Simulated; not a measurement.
**V_O (+2) in a 54-atom cell of MgO (Fm-3m)**

One charge state (+2) of a vacancy in MgO (Fm-3m), run in a cell of 54 host atoms with 1 O taken out.

Main program and level: unnamed code; plane-wave PAW DFT, r2SCAN; relaxation and single points of a defect supercell at fixed charge in a uniform background.

## (1) The structure

The cell holds 53 atoms: 27 Mg and 26 O. Its edges and angles: a = 9.193 Å, b = 9.193 Å, c = 9.193 Å, α = 60.0°, β = 60.0°, γ = 60.0°. It derives from MgO (space group Fm-3m). Nearest the centre at fractional (0.500, 0.500, 0.500): Mg46 at 2.17 Å, Mg50 at 2.17 Å, Mg34 at 2.17 Å, Mg28 at 2.17 Å, Mg44 at 2.17 Å, Mg32 at 2.17 Å, O12 at 3.06 Å, O24 at 3.06 Å. The cell carries charge +2.

The host's dielectric constants go in as inputs: 3.24 for the electrons alone, 10.37 with the ions, from a response run on this crystal (DFPT, PBEsol) at that run's own cell.

The relaxed host is scaled by +3.0 % along all axes; the dielectric constants are those of the unstrained host.

The cell's shortest repeat is 9.2 Å.

## (2) Relaxing the atoms, r2SCAN

Random displacements of about 0.05 Å break the site symmetry at the start, so that the relaxation can reach a distorted minimum if there is one. Forces are taken at one point at (¼, ¼, ¼). The cell holds 2 electrons fewer than the neutral one, with a uniform background that keeps it neutral on the whole.

Input file qp2.relax/input.yaml:

```yaml
crystal:
  lattice:
    - [0.0, 6.5005802, 6.5005802]
    - [6.5005802, 0.0, 6.5005802]
    - [6.5005802, 6.5005802, 0.0]
  atoms:
    - { symbol: Mg, position: [0.0, 0.0, 0.0] }
    - { symbol: O, position: [0.16666667, 0.16666667, 0.16666667] }
    - { symbol: Mg, position: [0.0, 0.0, 0.33333333] }
    - { symbol: O, position: [0.16666667, 0.16666667, 0.5] }
    - { symbol: Mg, position: [0.0, 0.0, 0.66666667] }
    - { symbol: O, position: [0.16666667, 0.16666667, 0.83333333] }
    - { symbol: Mg, position: [0.0, 0.33333333, 0.0] }
    - { symbol: O, position: [0.16666667, 0.5, 0.16666667] }
    - { symbol: Mg, position: [0.0, 0.33333333, 0.33333333] }
    - { symbol: O, position: [0.16666667, 0.5, 0.5] }
    - { symbol: Mg, position: [0.0, 0.33333333, 0.66666667] }
    - { symbol: O, position: [0.16666667, 0.5, 0.83333333] }
    - { symbol: Mg, position: [0.0, 0.66666667, 0.0] }
    - { symbol: O, position: [0.16666667, 0.83333333, 0.16666667] }
    - { symbol: Mg, position: [0.0, 0.66666667, 0.33333333] }
    - { symbol: O, position: [0.16666667, 0.83333333, 0.5] }
    - { symbol: Mg, position: [0.0, 0.66666667, 0.66666667] }
    - { symbol: O, position: [0.16666667, 0.83333333, 0.83333333] }
    - { symbol: Mg, position: [0.33333333, 0.0, 0.0] }
    - { symbol: O, position: [0.5, 0.16666667, 0.16666667] }
    - { symbol: Mg, position: [0.33333333, 0.0, 0.33333333] }
    - { symbol: O, position: [0.5, 0.16666667, 0.5] }
    - { symbol: Mg, position: [0.33333333, 0.0, 0.66666667] }
    - { symbol: O, position: [0.5, 0.16666667, 0.83333333] }
    - { symbol: Mg, position: [0.33333333, 0.33333333, 0.0] }
    - { symbol: O, position: [0.5, 0.5, 0.16666667] }
    - { symbol: Mg, position: [0.33333333, 0.33333333, 0.33333333] }
    - { symbol: Mg, position: [0.33333333, 0.33333333, 0.66666667] }
    - { symbol: O, position: [0.5, 0.5, 0.83333333] }
    - { symbol: Mg, position: [0.33333333, 0.66666667, 0.0] }
    - { symbol: O, position: [0.5, 0.83333333, 0.16666667] }
    - { symbol: Mg, position: [0.33333333, 0.66666667, 0.33333333] }
    - { symbol: O, position: [0.5, 0.83333333, 0.5] }
    - { symbol: Mg, position: [0.33333333, 0.66666667, 0.66666667] }
    - { symbol: O, position: [0.5, 0.83333333, 0.83333333] }
    - { symbol: Mg, position: [0.66666667, 0.0, 0.0] }
    - { symbol: O, position: [0.83333333, 0.16666667, 0.16666667] }
    - { symbol: Mg, position: [0.66666667, 0.0, 0.33333333] }
    - { symbol: O, position: [0.83333333, 0.16666667, 0.5] }
    - { symbol: Mg, position: [0.66666667, 0.0, 0.66666667] }
    - { symbol: O, position: [0.83333333, 0.16666667, 0.83333333] }
    - { symbol: Mg, position: [0.66666667, 0.33333333, 0.0] }
    - { symbol: O, position: [0.83333333, 0.5, 0.16666667] }
    - { symbol: Mg, position: [0.66666667, 0.33333333, 0.33333333] }
    - { symbol: O, position: [0.83333333, 0.5, 0.5] }
    - { symbol: Mg, position: [0.66666667, 0.33333333, 0.66666667] }
    - { symbol: O, position: [0.83333333, 0.5, 0.83333333] }
    - { symbol: Mg, position: [0.66666667, 0.66666667, 0.0] }
    - { symbol: O, position: [0.83333333, 0.83333333, 0.16666667] }
    - { symbol: Mg, position: [0.66666667, 0.66666667, 0.33333333] }
    - { symbol: O, position: [0.83333333, 0.83333333, 0.5] }
    - { symbol: Mg, position: [0.66666667, 0.66666667, 0.66666667] }
    - { symbol: O, position: [0.83333333, 0.83333333, 0.83333333] }
  host:
    repeats: [3, 3, 3]
    atoms:
      - { symbol: Mg, position: [0.0, 0.0, 0.0] }
      - { symbol: O, position: [0.5, 0.5, 0.5] }
total_charge: 2
basis:
  ecutwfc: 500
  xc_grid: 2
hamiltonian:
  xc: r2scan
  pseudopotentials: { kind: paw, paw: { folder: soft_1 } }
kpoints:
  mp_grid: { grid: [1, 1, 1], shift: [0.25, 0.25, 0.25] }
scf:
  occupations: { method: fixed }
  max_iter: 60
output:
  forces: true
  charged_corrections:
    epsilon: 3.24
    static_epsilon: 10.37
    defect_position: [0.5, 0.5, 0.5]
relax:
  f_tol: 0.02
  max_steps: 80
  random_displacement: { amplitude: 0.05, seed: 7622 }
checkpoint:
  write: "../qp2.relax.run"
  compress: false
  write_wavefunctions: true
  write_every: 100000
```

Run with:

```console
$ dft run input.yaml --threads 4 --pin off --max-ram 7536MiB --backend cpu --events-out ev --progress --plain --runs-dir out
```

Numbers of over 12 decimals in the logs are rounded to 6 here.

The program printed:

```text
[... repeated set-up lines and file paths are left out, and long positions are rounded to six places ...]
Engine: dft, aarch64-unknown-linux-gnu
Pseudopotentials: kind: paw
Pseudopotential: Mg, paw, valence charge 10, recommended cutoff 500 eV (meta_gga), soft_1/Mg.paw
Pseudopotential: O, paw, valence charge 6, recommended cutoff 500 eV (meta_gga), soft_1/O.paw
Functional definition: r2SCAN
  parameter k0 = 0.174
  parameter k1 = 0.065
  parameter a1 = 4.9479
  exchange = r2scan_x(k0 = k0, k1 = k1, a1 = a1)
  correlation = r2scan_c
Crystal: 53 atoms, lattice volume = 549.397 Å³
Basis set: ecut = 500 eV, 13851 PW (Γ), exchange–correlation on 144×144×144 points (8 copies of the dense FFT grid, shifted against one another)
Bands: 265, of which v1, the nominal top of the filled ones, is band 212 counted from 1 (211 counted from 0)
Symmetry: 1 space group operations
k-points: 1
Non-local potential: Mg, projectors of the file, l = 0: 3, l = 1: 2, l = 2: 1
Non-local potential: O, projectors of the file, l = 0: 2, l = 1: 2, l = 2: 1
PAW form: soft (Blöchl's): semilocal exchange-correlation on the pseudo side does not see the compensation charge
PAW frozen core: Mg, regenerated for the run's functional (the file was generated under x = pbe(κ = 0.804, μ = 0.219515), c = pbe(β = 0.066725))
PAW frozen core: O, regenerated for the run's functional (the file was generated under x = pbe(κ = 0.804, μ = 0.219515), c = pbe(β = 0.066725))
PAW one-centre angular grid: Mg, 302 points (default); XC on 224 Gauss nodes
PAW one-centre angular grid: O, 302 points (default); XC on 160 Gauss nodes
Initial density: superposition of atomic densities (chi_scale 0.1, normalization cell, long waves kept (reshape's long-wave potential 0.32 eV rms))
Initial wavefunctions: pseudopotential atomic-orbital guess
Functional: x = r2scan, c = r2scan; τ floored in thin density (d = 2e-4 eV/Å³)
SCF iter   1: F=—  HF=-66885.677483 eV  |F-HF|=—  |Δ(HF+E_count)|=         —  Δρ=8.70e-2  dr2=2.32e1  dr2_τ=1.27e0  ethr=3.10e-3  ⟨swp⟩=4.0  Hψ=754  notcnv=0  defer=50
preconditioner: auto → Resta (q_TF=auto, 2.613 Å⁻¹)  ε∞=3.1  [insulator: Δε(μ)=1.385 eV  Ē_g=15.773 eV  n_scr=168 (ndim 8)  ℏωp=22.8 eV  f_vac=0.000  ε∞_Penn≈3.1]
SCF iter   2: F=—  HF=-66890.381892 eV  |F-HF|=—  |Δ(HF+E_count)|=    4.70e0  Δρ=4.30e-2  dr2=6.88e0  dr2_τ=2.72e-1  ethr=3.10e-3  ⟨swp⟩=2.0  Hψ=473  notcnv=0  defer=48
SCF iter   3: F=—  HF=-66894.035569 eV  |F-HF|=—  |Δ(HF+E_count)|=    3.65e0  Δρ=1.05e-2  dr2=3.79e-1  dr2_τ=4.81e-2  ethr=1.62e-3  ⟨swp⟩=3.0  Hψ=409  notcnv=0  defer=51
SCF iter   4: F=—  HF=-66894.255918 eV  |F-HF|=—  |Δ(HF+E_count)|=   2.20e-1  Δρ=5.24e-3  dr2=1.44e-1  dr2_τ=1.49e-2  ethr=8.93e-5  ⟨swp⟩=3.0  Hψ=387  notcnv=0  defer=51
SCF iter   5: F=—  HF=-66894.237791 eV  |F-HF|=—  |Δ(HF+E_count)|=   1.81e-2  Δρ=1.11e-3  dr2=4.12e-3  dr2_τ=3.85e-4  ethr=3.41e-5  ⟨swp⟩=3.0  Hψ=323  notcnv=0  defer=51
SCF iter   6: F=—  HF=-66894.242212 eV  |F-HF|=—  |Δ(HF+E_count)|=   4.42e-3  Δρ=6.51e-4  dr2=1.79e-3  dr2_τ=2.02e-4  ethr=9.71e-7  ⟨swp⟩=2.0  Hψ=323  notcnv=0  defer=51
SCF iter   7: F=—  HF=-66894.242416 eV  |F-HF|=—  |Δ(HF+E_count)|=   2.05e-4  Δρ=1.06e-4  dr2=7.50e-5  dr2_τ=5.43e-6  ethr=4.22e-7  ⟨swp⟩=2.0  Hψ=323  notcnv=0  defer=51
SCF iter   8: F=—  HF=-66894.242454 eV  |F-HF|=—  |Δ(HF+E_count)|=   3.72e-5  Δρ=6.34e-5  dr2=1.86e-5  dr2_τ=2.08e-6  ethr=2.36e-9  ⟨swp⟩=4.0  Hψ=878  notcnv=0
SCF iter   9: F=-66894.242456 eV  HF=-66894.242456 eV  |F-HF|=1.69e-7  |Δ(HF+E_count)|=   2.31e-6  Δρ=1.74e-5  dr2=1.92e-6  dr2_τ=1.40e-7  ethr=2.36e-9  ⟨swp⟩=4.0  Hψ=727  notcnv=0
SCF 1 converged in 9 iterations: F = -66894.242456 eV  dr2 = 1.92e-6
  greatest PAW one-centre occupation: 1.000 electrons in one spin orbital (limit 2), on the Mg atom at site 16 (counted from 0), in its partial waves of l = 0
relax step   1: F+E_penalty+E_count = -66894.24245612 eV  Δ(F+E_penalty+E_count) = +0.000e0 eV  max|allowed force component| = 3.435e0 eV/Å  Δτ_max = 0.0000 Å  (9 SCF iters, dr2 threshold 1.00e-5 eV, accepted)
[... the SCF cycles and remarks between the steps are left out from here to the last step ...]
relax step   2: F+E_penalty+E_count = -66897.07064222 eV  Δ(F+E_penalty+E_count) = -2.828e0 eV  max|allowed force component| = 8.919e-1 eV/Å  Δτ_max = 0.1971 Å  (7 SCF iters, dr2 threshold 1.00e-4 eV, accepted)
relax step   3: F+E_penalty+E_count = -66897.50660156 eV  Δ(F+E_penalty+E_count) = -4.360e-1 eV  max|allowed force component| = 1.117e-1 eV/Å  Δτ_max = 0.0771 Å  (6 SCF iters, dr2 threshold 4.97e-5 eV, accepted)
relax step   4: F+E_penalty+E_count = -66897.51165310 eV  Δ(F+E_penalty+E_count) = -5.052e-3 eV  max|allowed force component| = 2.228e-2 eV/Å  Δτ_max = 0.0102 Å  (6 SCF iters, dr2 threshold 7.80e-7 eV, accepted)
SCF iter   1: F=—  HF=-66897.512315 eV  |F-HF|=—  |Δ(HF+E_count)|=         —  Δρ=2.75e-4  dr2=2.32e-4  dr2_τ=1.31e-3  ethr=4.89e-7  ⟨swp⟩=4.0  Hψ=468  notcnv=0  defer=51
SCF iter   2: F=—  HF=-66897.512280 eV  |F-HF|=—  |Δ(HF+E_count)|=   3.50e-5  Δρ=1.51e-4  dr2=7.02e-5  dr2_τ=5.72e-6  ethr=5.48e-8  ⟨swp⟩=2.0  Hψ=369  notcnv=0  defer=51
SCF iter   3: F=—  HF=-66897.511952 eV  |F-HF|=—  |Δ(HF+E_count)|=   3.28e-4  Δρ=3.21e-5  dr2=3.58e-6  dr2_τ=7.30e-7  ethr=1.65e-8  ⟨swp⟩=2.0  Hψ=429  notcnv=0  defer=48
SCF iter   4: F=—  HF=-66897.511952 eV  |F-HF|=—  |Δ(HF+E_count)|=   4.76e-7  Δρ=1.18e-5  dr2=3.77e-7  dr2_τ=5.37e-8  ethr=8.45e-10  ⟨swp⟩=2.0  Hψ=321  notcnv=0  defer=48
SCF iter   5: F=-66897.511953 eV  HF=-66897.511953 eV  |F-HF|=1.79e-8  |Δ(HF+E_count)|=   2.66e-7  Δρ=4.15e-6  dr2=6.11e-8  dr2_τ=6.23e-9  ethr=2.36e-11  ⟨swp⟩=4.0  Hψ=787  notcnv=0
SCF 5 converged in 5 iterations: F = -66897.511953 eV  dr2 = 6.11e-8
relax step   5: F+E_penalty+E_count = -66897.51195264 eV  Δ(F+E_penalty+E_count) = -2.995e-4 eV  max|allowed force component| = 3.578e-3 eV/Å  Δτ_max = 0.0023 Å  (5 SCF iters, accepted)
NSCF: frozen V_eff on 1 k-points
the band table was solved once a step of the walk had ended and its energy, with any forces and stress, was formed, with the checks that follow a solve (1095 applications of the Hamiltonian). They found nothing against the state; [...]
iter 1 solved again at ethr=1.44e-11 eV; its pass at ethr=3.10e-3 eV (dr2=6.12e-8 eV) is discarded
SCF iter   1: F=—  HF=-66897.511953 eV  |F-HF|=—  |Δ(HF+E_count)|=         —  Δρ=4.15e-6  dr2=6.11e-8  dr2_τ=6.23e-9  ethr=1.44e-11  ⟨swp⟩=1.0  Hψ=735  notcnv=0
SCF iter   2: F=-66897.511953 eV  HF=-66897.511953 eV  |F-HF|=1.38e-8  |Δ(HF+E_count)|=   1.82e-8  Δρ=2.20e-6  dr2=1.83e-8  dr2_τ=1.49e-9  ethr=1.44e-11  ⟨swp⟩=3.0  Hψ=585  notcnv=0
SCF 6 converged in 2 iterations: F = -66897.511953 eV  dr2 = 1.83e-8
NSCF: frozen V_eff on 1 k-points
the band table was solved once a step of the walk had ended and its energy, with any forces and stress, was formed, with the checks that follow a solve (767 applications of the Hamiltonian). They found nothing against the state; [...]
SCF converged after 2 iterations
Free energy (F): -66897.511953 eV
Harris-Foulkes:  -66897.511953 eV  (|F-HF|=1.38e-8)
Internal energy: -66897.511953 eV  (E = F + TS)
E sigma→0 (E₀):  -66897.511953 eV
Fermi energy:    6.489688 eV
--- Per-component energies (eV) ---
  E_band       = -8953.991888
  E_kinetic    = 6343.636677
  E_local      = -48048.276583  (includes V_loc(G=0)·N_el)
  E_nonlocal   = 6601.640528
  E_hartree    = 16174.052933
  E_xc         = -2553.357299
  E_vxc        = -3682.321072  (∫ρ·V_xc dr)
  E_paw        = -12507.375900  (= ΣΔE_a)
  E_vpaw       = -2755.389777  (= ΣTr[D̂ρ^β])
  E_aug_tail   = 0.003745  (compensation charges beyond the density's cutoff)
  E_vtau       = 238.608572  (kinetic-family band-sum trace: ∫τ·v_τ [+ j·A + Jᵃ·Aᵃ] dr)
  E_ewald      = -32906.297967
  E_core_change = -1.538087  (= ΣΔE_core)
  E_smearing   = -0.000000  (= −TS)
  E_closure    = -0.000000  (closes the sum)
  E_deformation_potential = 33.204748  (in the stress; not in F)
  Σ components = -66897.511953   (vs F -66897.511953, Δ=0.00e0)
--- Forces (eV/Å), atoms counted from 1 ---
  atom   1  Mg     0.00052308     0.00012014     0.00025722
  atom   2  O     -0.00050728    -0.00030010    -0.00065826
  [... 7 atoms left out ...]
  atom  10  O      0.00186183    -0.00123045     0.00029529
  [... 15 atoms left out ...]
  atom  26  O     -0.00046330    -0.00134426     0.00010939
  [... 1 atom left out ...]
  atom  28  Mg    -0.00168429     0.00061257    -0.00048268
  [... 2 atoms left out ...]
  atom  31  O      0.00067553    -0.00081836    -0.00051615
  atom  32  Mg     0.00019360    -0.00076599     0.00168314
  [... 1 atom left out ...]
  atom  34  Mg     0.00066165     0.00089578     0.00068868
  [... 8 atoms left out ...]
  atom  43  O     -0.00074451    -0.00028389     0.00126715
  atom  44  Mg     0.00009714     0.00054255    -0.00100320
  [... 1 atom left out ...]
  atom  46  Mg    -0.00086406     0.00005270    -0.00084540
  [... 3 atoms left out ...]
  atom  50  Mg     0.00055810    -0.00057891     0.00086336
  [... 3 atoms left out ...]
  max |Σ_I F_I| component: 7.86e-3 eV/Å
--- Charged-cell corrections in eV (Makov–Payne, q = +2.000 e, ε = 10.370) ---
  F (periodic)     = -66897.511953  (uncorrected; the corrections below are reported, never added to it)
  E_corr1          = +0.979371  (monopole, q²α_M/2εL)
  F Makov-Payne    = -66896.532582  (F + E_corr1; no measured alignment; for a localised charge, not one spread in a band: unchecked)
  no potential alignment in this run, which stands beside a crystal: run the host's input off dft write-host-input, and read the two finished runs by dft place-levels (neither reads a slab, a wire or a sheet, whose cell leaves a vacuum)
--- Band table (eV) ---
  k-point 0: bands = ["-68.8203", "-68.8200", "-68.8193", "-68.8190", [... 257 left out ...] "19.1843", "19.3007", "19.3253", "19.3254"]
--- Relaxed structure (5 steps of the walk, 5 accepted, 0 SCFs on fresh bases) ---
  F+E_penalty+E_count = -66897.51195264 eV   max|allowed force component| = 3.578e-3 eV/Å
  atoms:
    - { symbol: Mg, position: [-0.000329, 0.000232, 0.000134] }
    - { symbol: O, position: [0.165796, 0.166349, 0.166260] }
    [... 7 atoms left out ...]
    - { symbol: O, position: [0.173016, 0.500177, 0.500121] }
    [... 15 atoms left out ...]
    - { symbol: O, position: [0.499661, 0.500192, 0.173471] }
    [... 1 atom left out ...]
    - { symbol: Mg, position: [0.316593, 0.317127, 0.683223] }
    [... 2 atoms left out ...]
    - { symbol: O, position: [0.499693, 0.827121, 0.173224] }
    - { symbol: Mg, position: [0.316595, 0.683265, 0.317057] }
    [... 1 atom left out ...]
    - { symbol: Mg, position: [0.316601, 0.683306, 0.683215] }
    [... 8 atoms left out ...]
    - { symbol: O, position: [0.826580, 0.500221, 0.173236] }
    - { symbol: Mg, position: [0.682766, 0.317125, 0.317044] }
    [... 1 atom left out ...]
    - { symbol: Mg, position: [0.682773, 0.317143, 0.683223] }
    [... 3 atoms left out ...]
    - { symbol: Mg, position: [0.682779, 0.683290, 0.317058] }
    [... 3 atoms left out ...]
```

Wall time 70 s (4 threads of Arm Neoverse V1, shared host); peak memory 1.5 GiB; 4.4 min of CPU time.

Step by step:

| step | energy less that of the first step (eV) | largest force component (eV/Å) |
| --- | --- | --- |
| 1 | 0.0000 | 3.4347 |
| 2 | -2.8282 | 0.8919 |
| 3 | -3.2641 | 0.1117 |
| 4 | -3.2692 | 0.0223 |
| 5 | -3.2695 | 0.0036 |

The atoms that moved most (Å, from the sites as typed, ahead of the random displacement, the mean shift of all atoms taken out):

| atom | dx | dy | dz | length |
| --- | --- | --- | --- | --- |
| Mg44 | -0.214 | 0.000 | 0.000 | 0.214 |
| Mg46 | 0.000 | 0.214 | 0.000 | 0.214 |
| Mg28 | 0.000 | 0.000 | -0.214 | 0.214 |
| Mg50 | 0.000 | 0.000 | 0.213 | 0.213 |
| Mg34 | 0.213 | 0.000 | 0.000 | 0.213 |
| Mg32 | 0.000 | -0.213 | 0.000 | 0.213 |
| O33 | -0.043 | 0.000 | -0.043 | 0.061 |
| O22 | 0.043 | 0.000 | 0.043 | 0.061 |

The largest force component ends at 0.0036 eV/Å, within the tolerance of 0.02 eV/Å. The energy fell by 3.27 eV, counted from the randomly displaced start.

The atoms nearest to the centre after the run:

```csv
atom,distance (Å)
Mg44,2.378
Mg46,2.379
Mg50,2.380
Mg28,2.381
Mg32,2.381
Mg34,2.383
O22,3.002
O45,3.002
O26,3.003
O39,3.003
O43,3.003
O29,3.004
O33,3.004
O24,3.005
O10,3.005
O31,3.006
```

(Part 1 of 2 ends here.)

[Logs are printed without paths, hosts, clocks, repeated set-up lines and the standing remarks that a program may print on its own settings, such as how far it seeks lower states.]

[Hosts, paths, dates, database ids (printed as entryN), source tags and the programs' standing remarks are cut or masked in the printed files.]

[A defect's name tells the site on which it was built; relaxed atoms can leave that site.]

[For some hosts the program warned that the k-mesh of the response run may be too coarse for force constants and the static dielectric constant; such warnings are not shown here.]
